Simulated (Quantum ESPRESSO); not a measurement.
**Near-edge structure at the K K edge of KFeF3 (Pm-3m)**

Aim: the near-edge shape at the K K edge of KFeF3 (Pm-3m), and what the core hole does to it.

Method: X-ray absorption near-edge structure, plane-wave PAW PBE+U, one-electron final states by a Lanczos continued fraction, in Quantum ESPRESSO 7.5.

## Step 1: The starting structure

Symmetry: Pm-3m, No. 221, cubic system. The conventional cell has a = 4.120 Å, b = 4.120 Å, c = 4.120 Å, α = 90.00°, β = 90.00°, γ = 90.00°. Nearest to Fe lie 6 F at 2.06 Å. Nearest to K lie 12 F at 2.91 Å. F has 2 Fe at 2.06 Å and 4 K at 2.91 Å nearest. Farther neighbours and most contacts between anions are not listed.

## Step 2: The field without a hole

The ground state comes first: it tells whether the system has a gap, which decides how the excited electron is treated.

The input, scf.in:

```
&control
   calculation='scf', prefix='x', pseudo_dir='../pp', outdir='tmp', tprnfor=.true.
/
&system
   ibrav=0, nat=5, ntyp=3, nbnd=25
   ecutwfc=49, ecutrho=350
   occupations='smearing', smearing='mv', degauss=0.015
   nspin=2
   starting_magnetization(1)=0.50
/
&electrons
   conv_thr=5.0e-08, electron_maxstep=120
   mixing_beta=0.3, mixing_mode='local-TF'
/
ATOMIC_SPECIES
Fe 1.0 Fe.pbe-n-kjpaw.UPF
K3 1.0 K.pbe-spn-kjpaw.UPF
F 1.0 F.pbe-n-kjpaw.UPF
CELL_PARAMETERS angstrom
  4.11980000 0.00000000 0.00000000
  0.00000000 4.11980000 0.00000000
  0.00000000 0.00000000 4.11980000
ATOMIC_POSITIONS crystal
Fe   0.00000000 0.00000000 0.00000000
K3   0.50000000 0.50000000 0.50000000
F    0.00000000 0.00000000 0.50000000
F    0.00000000 0.50000000 0.00000000
F    0.50000000 0.00000000 0.00000000
K_POINTS automatic
7 7 7 0 0 0
HUBBARD (ortho-atomic)
U Fe-3d 5.3
```

The input, Fe.pbe-n-kjpaw.ld1.in:

```
&input
   title='Fe', zed=26., rel=1, iswitch=3, dft='PBE',
   config='[Ar] 4s1.7 4p0 3d6.3'
/
&inputp
   file_pseudopw='Fe.pbe-n-kjpaw.UPF', author='',
   lpaw=.true.,
   pseudotype=3,
   lloc=-1,
   rcloc=2.1,
   which_augfun='PSQ',
   rmatch_augfun_nc=.true.,
   nlcc=.true.,
   new_core_ps=.true.,
   rcore=1.2,
   tm=.true.,
   lgipaw_reconstruction=.true., use_paw_as_gipaw=.true.
/
6
4S 1 0 1.70  0.00  1.30  2.20  0.0
4S 1 0 0.00  6.00  1.30  2.20  0.0
4P 2 1 0.00  0.00  1.30  2.20  0.0
4P 2 1 0.00  6.00  1.30  2.20  0.0
3D 3 2 6.30  0.00  1.30  1.80  0.0
3D 3 2 0.00  0.05  1.30  1.80  0.0
```

The input, K.pbe-spn-kjpaw.ld1.in:

```
&input
   title='K', zed=19., rel=1, iswitch=3, dft='PBE',
   config='[Ar] 4s1 4p0 3d-1'
/
&inputp
   file_pseudopw='K.pbe-spn-kjpaw.UPF', author='',
   lpaw=.true.,
   pseudotype=3,
   lloc=-1,
   rcloc=1.5,
   which_augfun='PSQ',
   rmatch_augfun_nc=.true.,
   nlcc=.true.,
   new_core_ps=.true.,
   rcore=1.0,
   tm=.true.,
   lgipaw_reconstruction=.true., use_paw_as_gipaw=.true.
/
6
3S  1  0  2.00  0.00  1.20  1.30  0.0
4S  2  0  1.00  0.00  1.20  1.30  0.0
3P  2  1  6.00  0.00  1.40  1.60  0.0
4P  3  1  0.00  0.00  1.40  1.60  0.0
3D  3  2  0.00  0.05  1.20  1.70  0.0
3D  3  2  0.00  1.00  1.20  1.70  0.0
```

The input, F.pbe-n-kjpaw.ld1.in:

```
&input
   title='F', zed=9., rel=1, iswitch=3, dft='PBE',
   config='[He] 2s2 2p5'
/
&inputp
   file_pseudopw='F.pbe-n-kjpaw.UPF', author='',
   lpaw=.true.,
   pseudotype=3,
   lloc=-1,
   rcloc=0.9,
   which_augfun='PSQ',
   rmatch_augfun_nc=.true.,
   nlcc=.true.,
   new_core_ps=.true.,
   rcore=0.7,
   tm=.true.,
   lgipaw_reconstruction=.true., use_paw_as_gipaw=.true.
/
4
2S  1  0  2.00  0.00  1.00  1.30  0.0
2S  1  0  0.00  0.40  1.00  1.30  0.0
2P  2  1  5.00  0.00  0.90  1.40  0.0
2P  2  1  0.00  0.15  0.90  1.40  0.0
```

The run is started by

```bash
$ OMP_NUM_THREADS=1 mpirun --oversubscribe --bind-to none -np 4 pw.x -nk 4 -in scf.in > scf.out
```

The log of the run:

```text
     [... banner and references ...]
using ibrav=0 with symmetry is DISCOURAGED, use correct ibrav instead

     G-vector sticks info
     --------------------

     Using Slab Decomposition

     bravais-lattice index     =            0
     lattice parameter (alat)  =       7.7853  a.u.
     unit-cell volume          =     471.8729 (a.u.)^3
     number of atoms/cell      =            5
     number of atomic types    =            3
     number of electrons       =        38.00
     number of Kohn-Sham states=           25
     kinetic-energy cutoff     =      49.0000  Ry
     charge density cutoff     =     350.0000  Ry
     scf convergence threshold =      5.0E-08
     mixing beta               =       0.3000
     number of iterations used =            8  local-TF  mixing
     Exchange-correlation= SLA  PW   PBX  PBC
                           (   1   4   3   4   0   0   0)
     Hubbard projectors: ortho-atomic
     Hubbard parameters of DFT+U (Dudarev formulation) in eV:
     U(Fe-3d) =  5.3000

     Internal variables: lda_plus_u =T, lda_plus_u_kind = 0

     Internal variables: orbital_resolved =F, hub_pot_fix =F, apply_U = F

     celldm(1)=   7.785294  celldm(2)=   0.000000  celldm(3)=   0.000000
     celldm(4)=   0.000000  celldm(5)=   0.000000  celldm(6)=   0.000000

     crystal axes: (cart. coord. in units of alat)
               a(1) = (   1.000000   0.000000   0.000000 )
               a(2) = (   0.000000   1.000000   0.000000 )
               a(3) = (   0.000000   0.000000   1.000000 )

     reciprocal axes: (cart. coord. in units 2 pi/alat)
               b(1) = (  1.000000  0.000000  0.000000 )
               b(2) = (  0.000000  1.000000  0.000000 )
               b(3) = (  0.000000  0.000000  1.000000 )

     PseudoPot. #1 for Fe:     Pseudo is Projector augmented-wave + core cor, Zval =  8.0

     ../pp/K.pbe-spn-kjpaw.UPF
     Pseudo is Projector augmented-wave + core cor, Zval =  9.0
     Shape of augmentation charge: PSQ
     Using radial grid of 1165 points,  6 beta functions with:
                l(1) =   0
                l(2) =   0
                l(3) =   1
                l(4) =   1
                l(5) =   2
                l(6) =   2
     Q(r) pseudized with 0 coefficients

     ../pp/F.pbe-n-kjpaw.UPF
     Pseudo is Projector augmented-wave + core cor, Zval =  7.0
     Shape of augmentation charge: PSQ
     Using radial grid of 1105 points,  4 beta functions with:
                l(1) =   0
                l(2) =   0
                l(3) =   1
                l(4) =   1
     Q(r) pseudized with 0 coefficients

     atomic species   valence    mass     pseudopotential
     Fe                8.00     1.00000     Fe( 1.00)
     K3                9.00     1.00000     K ( 1.00)
     F                 7.00     1.00000     F ( 1.00)

     Starting magnetic structure
     atomic species   magnetization
     Fe              0.500
     K3              0.000
     F               0.000

     48 Sym. Ops., with inversion, found

   Cartesian axes

     site n.     atom                  positions (alat units)
         1        Fe     tau(   1) = (   0.0000000   0.0000000   0.0000000  )
         2        K3     tau(   2) = (   0.5000000   0.5000000   0.5000000  )
         3        F      tau(   3) = (   0.0000000   0.0000000   0.5000000  )
         4        F      tau(   4) = (   0.0000000   0.5000000   0.0000000  )
         5        F      tau(   5) = (   0.5000000   0.0000000   0.0000000  )

     number of k points=    20  Marzari-Vanderbilt smearing, width (Ry)=  0.0150
                       cart. coord. in units 2pi/alat
        k(    1) = (   0.0000000   0.0000000   0.0000000), wk =   0.0029155
        k(    2) = (   0.0000000   0.0000000   0.1428571), wk =   0.0174927
        k(    3) = (   0.0000000   0.0000000   0.2857143), wk =   0.0174927
[...]
iteration # 12     ecut=    49.00 Ry     beta= 0.30
     Davidson diagonalization with overlap
     ethr =  2.83E-10,  avg # of iterations =  2.0

     Magnetic moment per site  (integrated on atomic sphere of radius R)
     atom   1 (R=0.206)  charge=  5.4629  magn=  3.4636
     atom   2 (R=0.292)  charge=  7.6840  magn= -0.0015
     atom   3 (R=0.206)  charge=  6.6297  magn=  0.0667
     atom   4 (R=0.206)  charge=  6.6297  magn=  0.0667
     atom   5 (R=0.206)  charge=  6.6297  magn=  0.0667

     End of self-consistent calculation

     =================== HUBBARD OCCUPATIONS ===================
     ------------------------ ATOM    1 ------------------------
     Tr[ns(  1)] (up, down, total) =   4.98603  1.25206  6.23809
     Atomic magnetic moment for atom   1 =   3.73397
     SPIN  1
     eigenvalues:
[...]
eigenvectors (columns):
[...]
occupation matrix ns (before diag.):
[...]
SPIN  2
     eigenvalues:
[...]
eigenvectors (columns):
[...]
occupation matrix ns (before diag.):
[...]
0.000 -0.000  0.368  0.000  0.000
       0.000  0.000  0.000  0.074 -0.000
       0.000  0.000  0.000 -0.000  0.368

     Number of occupied Hubbard levels =    6.2381

 ------ SPIN UP ------------

          k = 0.0000 0.0000 0.0000 (  2777 PWs)   bands (ev):

   -23.4833 -17.7535 -17.3604 -17.3604  -6.9636  -6.9636  -6.9636  -0.1054
    -0.1054  -0.1054   0.7477   0.7477   0.7477   1.1122   1.1122   1.6424
     1.6424   1.6424   1.8300   1.8300   1.8300   8.4533  12.3341  12.3341
    14.5471

          k = 0.0000 0.0000 0.1429 (  2737 PWs)   bands (ev):

   -23.4802 -17.7329 -17.3590 -17.3588  -6.9651  -6.9581  -6.9581  -0.6294
    -0.1095  -0.1095   0.5688   0.5688   0.7501   1.1119   1.1637   1.6060
[...]
14.5877

          k = 0.0000 0.0000 0.2857 (  2741 PWs)   bands (ev):

[...]
14.6127

          k = 0.0000 0.0000 0.4286 (  2750 PWs)   bands (ev):

[...]
14.5912

          k = 0.0000 0.1429 0.1429 (  2738 PWs)   bands (ev):

[...]
14.4650

[...]
------ SPIN DOWN ----------

[...]
k = 0.2857 0.2857 0.4286 (  2726 PWs)   bands (ev):

[...]
14.4432

          k = 0.2857 0.4286 0.4286 (  2725 PWs)   bands (ev):

[...]
14.5350

          k = 0.4286 0.4286 0.4286 (  2743 PWs)   bands (ev):

   -23.4489 -17.2458 -17.2150 -17.2150  -7.0832  -7.0832  -7.0704  -1.3225
     0.5747   0.5966   0.5966   0.6340   0.6340   2.2314   2.2314   2.2594
     8.0780   8.0835   8.0835  11.3731  11.3731  12.4603  12.6471  12.6471
    15.3024

     the Fermi energy is     7.6905 ev

!    total energy              =    -433.06826066 Ry
     total all-electron energy =     -4349.351498 Ry
     estimated scf accuracy    <          1.0E-09 Ry
     smearing contrib. (-TS)   =      -0.00217283 Ry
     internal energy E=F+TS    =    -433.06608784 Ry

     The total energy is F=E-TS. E is the sum of the following terms:
     one-electron contribution =     -88.84494143 Ry
     hartree contribution      =      72.34326462 Ry
     xc contribution           =     -71.18254600 Ry
     ewald contribution        =    -175.67190425 Ry
     Hubbard energy            =       0.16534307 Ry
     one-center paw contrib.   =    -169.87530386 Ry

     total magnetization       =     4.00 Bohr mag/cell
     absolute magnetization    =     4.01 Bohr mag/cell

     convergence has been achieved in  12 iterations

     Forces acting on atoms (cartesian axes, Ry/au):

     atom    1 type  1   force =     0.00000000    0.00000000    0.00000000
     atom    2 type  2   force =     0.00000000    0.00000000    0.00000000
     atom    3 type  3   force =     0.00000000    0.00000000    0.00000000
     atom    4 type  3   force =     0.00000000    0.00000000    0.00000000
     atom    5 type  3   force =     0.00000000    0.00000000    0.00000000

     Total force =     0.000000     Total SCF correction =     0.000000

     XML data file, charge density, pseudopotentials, collected wavefunctions

=------------------------------------------------------------------------------=
   JOB DONE.
=------------------------------------------------------------------------------=
Note: The following floating-point exceptions are signalling: IEEE_DENORMAL
Note: The following floating-point exceptions are signalling: IEEE_DENORMAL
Note: The following floating-point exceptions are signalling: IEEE_DENORMAL
Note: The following floating-point exceptions are signalling: IEEE_DENORMAL
```

It took 21 s on 4 MPI ranks of Intel Xeon Platinum 8488C (Sapphire Rapids), shared host; peak memory 0.16 GiB.

Absorbing atoms carry a label of their own (element plus a letter or digit), as the spectrum program needs them as separate species.

The mesh shows no gap, so the system is treated as a metal and the core electron is put at the Fermi level (neutral cell).

Site moments (μB): 3.46, 0.00, 0.07, 0.07, 0.07.

## Step 3: Spectrum without a core hole, K atom 2

This cheap baseline ignores the attraction of the hole: it shows the absorber's empty states as they are in the ground state.

The absorber has 12 F at 2.91 Å (cuboctahedral, site symmetry m-3m).

The input, xspectra.in:

```
&input_xspectra
   calculation='xanes_dipole', edge='K'
   prefix='x', outdir='tmp', xiabs=2, xe0=7.6905
   xonly_plot=.false., x_save_file='xanes.sav'
   xniter=3000, xcheck_conv=20, xerror=0.005
   xcoordcrys=.false., xepsilon(1)=1, xepsilon(2)=0, xepsilon(3)=0
/
&plot
   xnepoint=413, xemin=-10, xemax=45, terminator=.true., cut_occ_states=.true.
   xgamma=0.4
/
&pseudos
   filecore='../K.wfc'
/
&cut_occ
   cut_desmooth=0.1, cut_stepl=0.05, cut_stepu=0.05, cut_ierror=1e-5
/
7 7 7 0 0 0
```

The run is started by

```bash
$ OMP_NUM_THREADS=1 mpirun --oversubscribe --bind-to none -np 4 xspectra.x -nk 4 -in xspectra.in > xspectra.out
```

The log of the run:

```text
     [... banner and references ...]
Reading input_file

     calculation: xanes_dipole

     xepsilon  [cartesian coordinates]:   1.000000   0.000000   0.000000

     xonly_plot: FALSE
        => complete calculation: Lanczos + spectrum plot

     filecore (core-wavefunction file): ../K.wfc

     main plot parameters:
        cut_occ_states: TRUE
        gamma_mode:  constant
        -> using xgamma [eV]:  0.40
        xemin [eV]: -10.00
        xemax [eV]:  45.00
        xnepoint:  413
        xe0 [eV]:   7.690500 (energy zero read in input file)

[...]
xe0 [eV]:    7.6905
        the occupied states are elimintate from the spectrum
        xemin [eV]: -10.00
        xemax [eV]:  45.00
        xnepoint:  413
        constant broadening parameter [eV]:    0.400
        Core level energy [eV]:  -3608.
         (from electron binding energy of neutral atoms in X-ray data booklet)

     Cross-section successfully written in xanes.dat

     ... End STEP 2 ...

                                END JOB XSpectra

Note: The following floating-point exceptions are signalling: IEEE_DENORMAL
Note: The following floating-point exceptions are signalling: IEEE_DENORMAL
Note: The following floating-point exceptions are signalling: IEEE_DENORMAL
```

It took 60 s on 4 MPI ranks; peak memory 0.12 GiB; 4 min of CPU time.

The K K spectrum, K atom 2, no core hole (energy from the energy zero of the input (xe0, at the border of filled and empty states); intensity scaled to a mean of 1 over the first 20 eV; the points at xe0, where the cut of filled states can leave a spike, are interpolated):

| E (eV) | intensity |
| --- | --- |
| -2.0 | 0.02 |
| -1.5 | 0.03 |
| -1.0 | 0.03 |
| -0.5 | 0.03 |
| 0.0 | 0.04 |
| 0.5 | 0.05 |
| 1.0 | 0.06 |
| 1.5 | 0.09 |
| 2.0 | 0.14 |
| 2.5 | 0.22 |
| 3.0 | 0.27 |
| 3.5 | 0.36 |
| 4.0 | 0.45 |
| 4.5 | 0.57 |
| 5.0 | 0.74 |
| 5.5 | 0.83 |
| 6.0 | 0.80 |
| 6.5 | 0.71 |
| 7.0 | 0.63 |
| 7.5 | 0.75 |
| 8.0 | 0.73 |
| 8.5 | 0.99 |
| 9.0 | 1.60 |
| 9.5 | 1.91 |
| 10.0 | 1.93 |
| 10.5 | 2.41 |
| 11.0 | 2.89 |
| 11.5 | 3.08 |
| 12.0 | 2.65 |
| 12.5 | 2.04 |
| 13.0 | 1.58 |
| 13.5 | 1.26 |
| 14.0 | 0.91 |
| 14.5 | 0.65 |
| 15.0 | 0.46 |
| 15.5 | 0.45 |
| 16.0 | 0.45 |
| 16.5 | 0.47 |
| 17.0 | 0.65 |
| 17.5 | 0.87 |
| 18.0 | 1.15 |
| 18.5 | 1.34 |
| 19.0 | 1.32 |
| 19.5 | 1.16 |
| 20.0 | 0.91 |
| 20.5 | 0.84 |
| 21.0 | 0.69 |
| 21.5 | 0.64 |
| 22.0 | 0.74 |
| 22.5 | 0.73 |
| 23.0 | 0.82 |
| 23.5 | 1.11 |
| 24.0 | 1.22 |
| 24.5 | 1.04 |
| 25.0 | 0.97 |
| 25.5 | 0.88 |
| 26.0 | 0.81 |
| 26.5 | 0.66 |
| 27.0 | 0.52 |
| 27.5 | 0.57 |
| 28.0 | 0.56 |
| 28.5 | 0.48 |
| 29.0 | 0.51 |
| 29.5 | 0.59 |
| 30.0 | 0.75 |
| 30.5 | 0.84 |
| 31.0 | 0.94 |
| 31.5 | 1.22 |
| 32.0 | 1.67 |

Main maxima below 30 eV (height): 5.4 eV (0.84), 11.4 eV (3.11), 18.6 eV (1.34), 23.9 eV (1.24) and 27.8 eV (0.60). A K edge sees empty p states on the absorber.

## Step 4: Another broadening

The final state's lifetime shortens with energy, so measured features broaden above the edge; the saved Lanczos coefficients are redrawn with a width that grows.

The input, xspectra_plot.in:

```
&input_xspectra
   calculation='xanes_dipole', edge='K'
   prefix='x', outdir='tmp', xiabs=2, xe0=7.6905
   xonly_plot=.true., x_save_file='xanes.sav'
   xniter=3000, xcheck_conv=20, xerror=0.005
   xcoordcrys=.false., xepsilon(1)=1, xepsilon(2)=0, xepsilon(3)=0
/
&plot
   xnepoint=413, xemin=-10, xemax=45, terminator=.true., cut_occ_states=.true.
   gamma_mode='variable', gamma_energy(1)=4, gamma_energy(2)=25, gamma_value(1)=0.37, gamma_value(2)=2.5
/
&pseudos
   filecore='../K.wfc'
/
&cut_occ
   cut_desmooth=0.1, cut_stepl=0.05, cut_stepu=0.05, cut_ierror=1e-5
/
7 7 7 0 0 0
```

The run is started by

```bash
$ OMP_NUM_THREADS=1 xspectra.x -in xspectra_plot.in > xspectra_plot.out
```

The log of the run:

```text
     [... banner and references ...]
Reading input_file
     -------------------------------------------------------------------------

     calculation: xanes_dipole

     xonly_plot: TRUE
        => only the spectrum plot

     main plot parameters:
        cut_occ_states: TRUE
        gamma_mode:  variable
        -> first, constant up to point ( 4.00, 0.37) [eV]
        -> then, linear up to point (25.00, 2.50) [eV]
        -> finally, constant up to xemax
        xemin [eV]: -10.00
        xemax [eV]:  45.00
        xnepoint:  413
[...]
xemin [eV]: -10.00
        xemax [eV]:  45.00
        xnepoint:  413
        energy-dependent broadening parameter:
         -> first, constant up to point ( 4.00, 0.37) [eV]
         -> then, linear up to point (25.00, 2.50) [eV]
         -> finally, constant up to xemax
        Core level energy [eV]:  -3608.
         (from electron binding energy of neutral atoms in X-ray data booklet)

     Cross-section successfully written in xanes.dat

     -------------------------------------------------------------------------
                                END JOB XSpectra
     -------------------------------------------------------------------------
[key lines of the parts left out:]
Fermi level [eV]:   7.9748
```

Wall time 6.2 s (1 MPI rank); peak memory 0.08 GiB.

With a Lorentzian half width 0.37 eV up to 4 eV, rising linearly to 2.5 eV at 25 eV, the maxima are 5.5 eV (0.85), 11.2 eV (2.35) and 18.7 eV (1.03).

## Step 5: Supercell without a hole, the energy reference

The photon energy needs a difference of total energies, so the cell and mesh of the coming hole run are first run without a hole.

The input, scf.in:

```
&control
   calculation='scf', prefix='x', pseudo_dir='../pp', outdir='tmp', tprnfor=.true.
/
&system
   ibrav=0, nat=10, ntyp=3, nbnd=51
   ecutwfc=49, ecutrho=350
   occupations='smearing', smearing='mv', degauss=0.015
   nspin=2
   starting_magnetization(1)=0.50
/
&electrons
   conv_thr=1.0e-07, electron_maxstep=120
   mixing_beta=0.3, mixing_mode='local-TF'
/
ATOMIC_SPECIES
Fe 1.0 Fe.pbe-n-kjpaw.UPF
K 1.0 K.pbe-spn-kjpaw.UPF
F 1.0 F.pbe-n-kjpaw.UPF
CELL_PARAMETERS angstrom
  4.11980000 0.00000000 4.11980000
  0.00000000 4.11980000 4.11980000
  -4.11980000 0.00000000 4.11980000
ATOMIC_POSITIONS crystal
Fe   0.00000000 0.00000000 0.00000000
Fe   0.50000000 0.00000000 0.50000000
K    0.25000000 0.50000000 0.75000000
K    0.75000000 0.50000000 0.25000000
F    0.25000000 0.00000000 0.25000000
F    0.75000000 0.00000000 0.75000000
F    0.75000000 0.50000000 0.75000000
F    0.25000000 0.50000000 0.25000000
F    0.25000000 0.00000000 0.75000000
F    0.75000000 0.00000000 0.25000000
K_POINTS automatic
6 6 6 0 0 0
HUBBARD (ortho-atomic)
U Fe-3d 5.3
```

The run is started by

```bash
$ OMP_NUM_THREADS=1 mpirun --oversubscribe --bind-to none -np 4 pw.x -nk 4 -in scf.in > scf.out
```

The log of the run:

```text
     [... banner and references ...]
[banner, memory and clock lines left out]
Found identity + ( -0.5000  0.0000 -0.5000) symmetry
     This is a supercell, fractional translations are disabled
     using ibrav=0 with symmetry is DISCOURAGED, use correct ibrav instead

     G-vector sticks info

     bravais-lattice index     =            0
     lattice parameter (alat)  =      11.0101  a.u.
[...]
SCF correction compared to forces is large: reduce conv_thr to get better values

     XML data file, charge density, pseudopotentials, collected wavefunctions

Note: The following floating-point exceptions are signalling: IEEE_DENORMAL
Note: The following floating-point exceptions are signalling: IEEE_DENORMAL
Note: The following floating-point exceptions are signalling: IEEE_DENORMAL
Note: The following floating-point exceptions are signalling: IEEE_DENORMAL
[key lines of the parts left out:]
!    total energy              =    -866.13653443 Ry
total magnetization       =     8.00 Bohr mag/cell
the Fermi energy is     7.6902 ev
convergence has been achieved in  13 iterations
```

It took 62 s on 4 MPI ranks; peak memory 0.31 GiB; 4.1 min of CPU time.

Reference energy: -118351.884 eV with the cores included.

[end of part 1 of 3]

[Banner, clock and machine lines of the logs are left out without a mark of their own.]

[Logs are printed without paths, hosts, clocks, repeated set-up lines and the standing remarks that a program may print on its own settings, such as how far it seeks lower states.]

[Hosts, paths, dates, database ids (printed as entryN), source tags and the programs' standing remarks are cut or masked in the printed files.]

[Lists of maxima count a maximum above −3 eV only where it reaches 4 % of the highest in the window and stands out from its surroundings by 2 % of it (1.5 % where it reaches 55 %); shoulders and weaker maxima are passed over, and of the rest the first, up to two pre-edge ones and the few strongest are named.]
